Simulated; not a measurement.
# Ti2CBr2 (model structure) sheet: optical absorption, part 2 of 2

Aim: how much light one layer of Ti2CBr2 (model structure) absorbs, and at which energies. The cell was made here by substitution or stacking, whether or not such a phase is known.

DFT, PBE, plane-wave PAW, default files, scalar-relativistic, independent-particle optical response without local fields.

So far: The structure; Relaxation.

## (3) Ground state and bands

The self-consistent density comes first; it also tells whether there is a gap, which decides the occupations and the need for a Drude term.

This step: DFT, PBE, plane-wave PAW, default files, scalar-relativistic, ground state.

The cell differs from the one that the last finished run ended in (c 35.498 → 20.790 Å).

input.yaml reads:

```yaml
crystal:
  lattice:
    - [3.3201599595, 0.0, 0.0]
    - [-1.6600799797, 2.8753428695, 0.0]
    - [0.0, 0.0, 20.79]
  atoms:
    - { symbol: Br, position: [0.0, 0.0, 0.3607517786] }
    - { symbol: Br, position: [0.6666666667, 0.3333333333, 0.6392482214] }
    - { symbol: Ti, position: [0.0, 0.0, 0.5511123647] }
    - { symbol: Ti, position: [0.6666666667, 0.3333333333, 0.4488876353] }
    - { symbol: C, position: [0.3333333333, 0.6666666667, 0.5] }
kpoints:
  mp_grid: { grid: [9, 9, 1] }
  band_path:
    path:
      - [0.0, 0.0, 0.0]
      - [0.5, 0.0, 0.0]
      - [0.33333333, 0.33333333, 0.0]
      - [0.0, 0.0, 0.0]
    npoints: 20
scf:
  occupations: { method: fermi_dirac, width: 0.05 }
  n_extra_bands: 9
hamiltonian:
  xc: pbe
  pseudopotentials: { kind: paw }
output:
  forces: true
  stress: true
  populations: true
  write_bands: true
```

On the command line:

```console
$ dft run input.yaml --threads 4 --pin off --max-ram 8192MiB --backend cpu --events-out ev --progress --plain --runs-dir out
```

Numbers of over 12 decimals in the logs are rounded to 6 here.

Output:

```text
[...]
Crystal: 5 atoms, lattice volume = 198.474 Å³
Basis set: ecut = 420 eV, 3921 PW (Γ), exchange–correlation on 48×48×288 points (8 copies of the dense FFT grid, shifted against one another)
Bands: 30, of which v1, the nominal top of the filled ones, is band 21 counted from 1 (20 counted from 0)
Symmetry: 12 space group operations
[...]
k-points: 12 of 81
[...]
SCF iter   1: F=—  HF=-10822.192639 eV  |F-HF|=—  |Δ(HF+E_count)|=         —  Δρ=3.53e-3  dr2=1.90e-1  ethr=1.77e-3  ⟨swp⟩=9.5  Hψ=2127  notcnv=0  defer=2
[...]
SCF iter   8: F=-10822.165217 eV  HF=-10822.165217 eV  |F-HF|=2.75e-8  |Δ(HF+E_count)|=   5.90e-7  Δρ=1.89e-6  dr2=3.61e-9  ethr=2.38e-10  ⟨swp⟩=13.3  Hψ=1950  notcnv=0
SCF 1 converged in 8 iterations: F = -10822.165217 eV  dr2 = 3.61e-9
[...]
NSCF: frozen V_eff on 61 k-points
SCF converged after 8 iterations
Free energy (F): -10822.165217 eV
[...]
Internal energy: -10822.156399 eV  (E = F + TS)
E sigma→0 (E₀):  -10822.160808 eV
Entropy (-TS):   -0.008818 eV (-1.764 meV/atom)
Fermi energy:    1.983564 eV
[...]
--- Forces (eV/Å), atoms counted from 1 ---
  atom   1  Br     0.00000000    -0.00000000    -0.00053489
  atom   2  Br    -0.00000000     0.00000000     0.00053489
  atom   3  Ti    -0.00000000     0.00000000    -0.00218230
  atom   4  Ti     0.00000000    -0.00000000     0.00218230
  atom   5  C      0.00000000     0.00000000     0.00000000
  max |Σ_I F_I| component: 2.31e-17 eV/Å
--- Stress (GPa, compression-positive) ---
       -0.012795       0.000000      -0.000000
        0.000000      -0.012795      -0.000000
       -0.000000      -0.000000      -0.000989
  P = ⅓ Tr σ = -0.0089 GPa (-0.089 kbar)
--- Band table (eV; the first three rows and the last of 12) ---
  k-point 0: bands = [... 17 lower, -0.0636, 0.7386, 0.7386, 1.8349, 1.8349, 2.6930, 3.6714, 3.6714, ... 5 higher]
  k-point 1: bands = [... 17 lower, -0.1993, -0.1678, 0.4058, 1.7621, 2.0991, 2.7600, 3.4428, 3.6881, ... 5 higher]
  k-point 2: bands = [... 17 lower, -0.7003, -0.5439, -0.0680, 1.2873, 2.5495, 2.8505, 3.3410, 3.7301, ... 5 higher]
  k-point 11: bands = [... 17 lower, -1.5992, -1.5992, -0.4132, 2.4062, 2.6945, 2.6945, 3.9380, 4.0048, ... 5 higher]
--- Löwdin populations: 5 sites ---
  site symbol       q [e]
     0     Br      7.1542
     1     Br      7.1542
     2     Ti     11.2877
     3     Ti     11.2877
     4      C      4.9085
  spilling = 0.004940 (of n_electrons = 42.000000)
```

Elapsed: 2.8 s, on 4 threads of Intel Xeon Platinum 8375C at 2.90GHz (Ice Lake), shared host; peak memory 0.61 GiB.

Reading the cycles: dr2 is the Hartree energy of the density residual (eV), the measure of convergence; HF is the Harris–Foulkes estimate of the energy, which meets the free energy F at convergence.

Numbers from this step:

- free energy: -10822.1652 eV
- Fermi energy: 1.984 eV
- electrons: 42
- symmetry operations: 12
- gap on the path: 0 eV

There are states at the Fermi level within the smearing, so the occupations stay smeared and the carriers get a Drude term.

Electronic bands along the path, in eV, zero at the Fermi level; # counts the bands kept:

| point | #8 | #9 | #10 | #11 | #12 | #13 | #14 | #15 |
| --- | --- | --- | --- | --- | --- | --- | --- | --- |
| Γ | -2.05 | -1.25 | -1.25 | -0.15 | -0.15 | 0.71 | 1.69 | 1.69 |
| halfway | -2.68 | -2.62 | -2.14 | -0.83 | 0.69 | 0.90 | 1.40 | 1.76 |
| M | -3.05 | -2.63 | -2.30 | -1.47 | 1.49 | 1.66 | 1.92 | 1.96 |
| halfway | -3.55 | -3.17 | -2.47 | -0.59 | 1.08 | 1.39 | 1.86 | 2.08 |
| K | -3.58 | -3.58 | -2.40 | 0.42 | 0.71 | 0.71 | 1.95 | 2.02 |
| halfway | -3.08 | -2.78 | -2.64 | -0.42 | 0.16 | 1.33 | 1.60 | 1.67 |
| Γ | -2.05 | -1.25 | -1.25 | -0.15 | -0.15 | 0.71 | 1.69 | 1.69 |

## (4) Spectrum

With the density converged, the vertical transitions are summed over the zone.

This step: DFT, PBE, plane-wave PAW, default files, scalar-relativistic, independent-particle optical response without local fields.

input.yaml, the sections that differ from step 3:

```yaml
kpoints:
  mp_grid: { grid: [12, 12, 1] }
scf:
  occupations: { method: fermi_dirac, width: 0.05 }
output:
  optics:
    e_range: [0, 20]
    de: 0.05
    sigma: 0.05
    drude_damping: 0.1
    nscf_kmesh: { grid: [18, 18, 1] }
    bands: { spectra_wanted_up_to: 20 }
# crystal, hamiltonian: as in step 3
```

Output:

```text
[...]
Crystal: 5 atoms, lattice volume = 198.474 Å³
Basis set: ecut = 420 eV, 3921 PW (Γ)
Bands: 26, of which v1, the nominal top of the filled ones, is band 21 counted from 1 (20 counted from 0)
Symmetry: 12 space group operations
[...]
k-points: 19 of 144
[...]
SCF iter   1: F=—  HF=-10822.188356 eV  |F-HF|=—  |Δ(HF+E_count)|=         —  Δρ=3.61e-3  dr2=2.05e-1  ethr=1.77e-3  ⟨swp⟩=7.8  Hψ=2603  notcnv=0
[...]
SCF iter  11: F=-10822.159822 eV  HF=-10822.159822 eV  |F-HF|=1.09e-11  |Δ(HF+E_count)|=  1.27e-11  Δρ=1.19e-8  dr2=2.25e-13  ethr=1.00e-12  ⟨swp⟩=4.3  Hψ=1413  notcnv=0
SCF 1 converged in 11 iterations: F = -10822.159822 eV  dr2 = 2.25e-13
[...]
WARN: output.optics: on 6 of the rows wanted, those up to 20.000 eV, the energy-loss function is not bounded in the bands left out, and is left empty along some axis. In full: what the bands over the 103 summed would add to eps1, eps2 and the energy-loss function is held between a lower and an upper bound (6 Lanczos steps). eps1, eps2 and their loss function (loss_summed_bands) are given on every row as the summed ba [...]
SCF converged after 11 iterations
Free energy (F): -10822.159822 eV
[...]
Internal energy: -10822.144090 eV  (E = F + TS)
E sigma→0 (E₀):  -10822.151956 eV
Entropy (-TS):   -0.015732 eV (-3.146 meV/atom)
Fermi energy:    2.016852 eV
[...]
--- Band table (eV; the first three rows and the last of 19) ---
  k-point 0: bands = [... 17 lower, -0.0601, 0.7417, 0.7417, 1.8431, 1.8431, 2.7016, 3.6798, 3.6798, ... 1 higher]
  k-point 1: bands = [... 17 lower, -0.1374, 0.1742, 0.5328, 1.8267, 2.0087, 2.7444, 3.5295, 3.6891, ... 1 higher]
  k-point 2: bands = [... 17 lower, -0.7063, -0.3524, 0.1551, 1.5651, 2.3246, 2.8141, 3.3413, 3.7149, ... 1 higher]
  k-point 18: bands = [... 17 lower, -1.5939, -1.5939, -0.4081, 2.4136, 2.7027, 2.7027, 3.9456, 4.0142, ... 1 higher]
```

It took 43 s on 4 threads; peak memory 1.5 GiB; 2.8 min of CPU time.

Read-outs, printed or worked out from the files:

```
strongest absorbance peak                           : 4.502 eV
peak absorbance                                     : 27.33 %
bands summed                                        : 103
spectra valid up to                                 : 27.37 eV
program's estimate of the k-sum error in Im epsilon : 0.13 %
electrons in the f-sum                              : 31.70
```

The absorbance of the free sheet, E ∥ x or y has structure finer than the step of the table below, so its rows give means over 0.5 eV, whole bins alone (the curve runs from 0.3 to 20 eV). Peaks (eV: height): 0.60: 18.4, 4.50: 27.3, 5.45: 20.4, 6.80: 17.8, 7.10: 16.3, 10.95: 25.2, 12.55: 17.3.

Absorbance of the free sheet, E ∥ x or y against photon energy; means over each step:

| photon energy (eV) | absorbance of the free sheet, E ∥ x or y (%) |
| --- | --- |
| 1.0 | 4.66 |
| 1.5 | 2.94 |
| 2.0 | 3.66 |
| 2.5 | 3.50 |
| 3.0 | 5.06 |
| 3.5 | 6.14 |
| 4.0 | 12.3 |
| 4.5 | 21.8 |
| 5.0 | 14.5 |
| 5.5 | 17.7 |
| 6.0 | 9.40 |
| 6.5 | 10.4 |
| 7.0 | 13.4 |
| 7.5 | 8.93 |
| 8.0 | 13.0 |
| 8.5 | 10.4 |
| 9.0 | 10.7 |
| 9.5 | 18.8 |
| 10.0 | 20.0 |
| 10.5 | 21.5 |
| 11.0 | 21.1 |
| 11.5 | 15.5 |
| 12.0 | 14.5 |
| 12.5 | 15.8 |
| 13.0 | 13.8 |
| 13.5 | 13.0 |
| 14.0 | 11.3 |
| 14.5 | 9.97 |
| 15.0 | 10.2 |
| 15.5 | 9.80 |
| 16.0 | 8.59 |
| 16.5 | 8.10 |
| 17.0 | 6.66 |
| 17.5 | 6.29 |
| 18.0 | 5.56 |
| 18.5 | 4.88 |
| 19.0 | 4.45 |
| 19.5 | 3.93 |

The Im polarisability per area, E ∥ x or y has structure finer than the step of the table below, so its rows give means over 1 eV, whole bins alone (the curve runs from 0.3 to 20 eV). Peaks (eV: height): 0.6: 60.1, 4.5: 13.6.

Table of Im polarisability per area, E ∥ x or y by photon energy; means over each step:

| photon energy (eV) | Im polarisability per area, E ∥ x or y (Å) |
| --- | --- |
| 1 | 16.1 |
| 2 | 2.98 |
| 3 | 2.71 |
| 4 | 6.57 |
| 5 | 6.56 |
| 6 | 3.36 |
| 7 | 2.99 |
| 8 | 2.68 |
| 9 | 2.44 |
| 10 | 4.11 |
| 11 | 3.66 |
| 12 | 2.32 |
| 13 | 2.04 |
| 14 | 1.46 |
| 15 | 1.19 |
| 16 | 0.947 |
| 17 | 0.687 |
| 18 | 0.532 |
| 19 | 0.381 |

Table of Re polarisability per area, E ∥ x or y by photon energy:

| photon energy (eV) | Re polarisability per area, E ∥ x or y (Å) |
| --- | --- |
| 0.5 | -5.14 |
| 1.0 | -13.8 |
| 1.5 | -0.757 |
| 2.0 | 0.776 |
| 2.5 | 2.78 |
| 3.0 | 4.14 |
| 3.5 | 4.63 |
| 4.0 | 8.83 |
| 4.5 | 0.471 |
| 5.0 | 0.186 |
| 5.5 | -2.03 |
| 6.0 | -1.34 |
| 6.5 | 0.394 |
| 7.0 | 0.0741 |
| 7.5 | 0.576 |
| 8.0 | 0.199 |
| 8.5 | -0.0760 |
| 9.0 | 1.26 |
| 9.5 | 1.06 |
| 10.0 | 0.0744 |
| 10.5 | -0.654 |
| 11.0 | -2.60 |
| 11.5 | -1.68 |
| 12.0 | -1.65 |
| 12.5 | -1.22 |
| 13.0 | -1.51 |
| 13.5 | -1.56 |
| 14.0 | -1.67 |
| 14.5 | -1.45 |
| 15.0 | -1.47 |
| 15.5 | -1.41 |
| 16.0 | -1.39 |
| 16.5 | -1.31 |
| 17.0 | -1.29 |
| 17.5 | -1.17 |
| 18.0 | -1.11 |
| 18.5 | -1.07 |
| 19.0 | -0.958 |
| 19.5 | -0.894 |
| 20.0 | -0.850 |

## (5) Outcome

```yaml
gap_on_the_path: 0 eV
strongest_absorbance_peak: 4.50 eV
peak_absorbance: 27.3 %
```

**Reading.** At this level (PBE, independent particles) the Ti2CBr2 sheet is metallic or nearly so and absorbs 3.4 % of green light at normal incidence. In the base run the highest peak of the absorbance, the carriers’ rise at the lowest energies apart, is 27.3 % of normally incident light, at 4.50 eV (E ∥ x, up to 20 eV). The carriers' damping of 0.1 eV is typed, not computed; it shapes the response at the lowest energies. The run has no spin polarisation; magnetic order or correlation, untested here, could change the spectrum. In the base run the cell is 20.8 Å high, and the in-plane polarisability is (ε − 1) times that height over 4π; a run in another cell uses its own height. The Fermi-Dirac width of 0.05 eV acts as an electron temperature of 580 K in the carriers' term.

[Logs are printed without paths, hosts, clocks, repeated set-up lines and the standing remarks that a program may print on its own settings, such as how far it seeks lower states.]

[Hosts, paths, dates, database ids (printed as entryN), source tags and the programs' standing remarks are cut or masked in the printed files.]
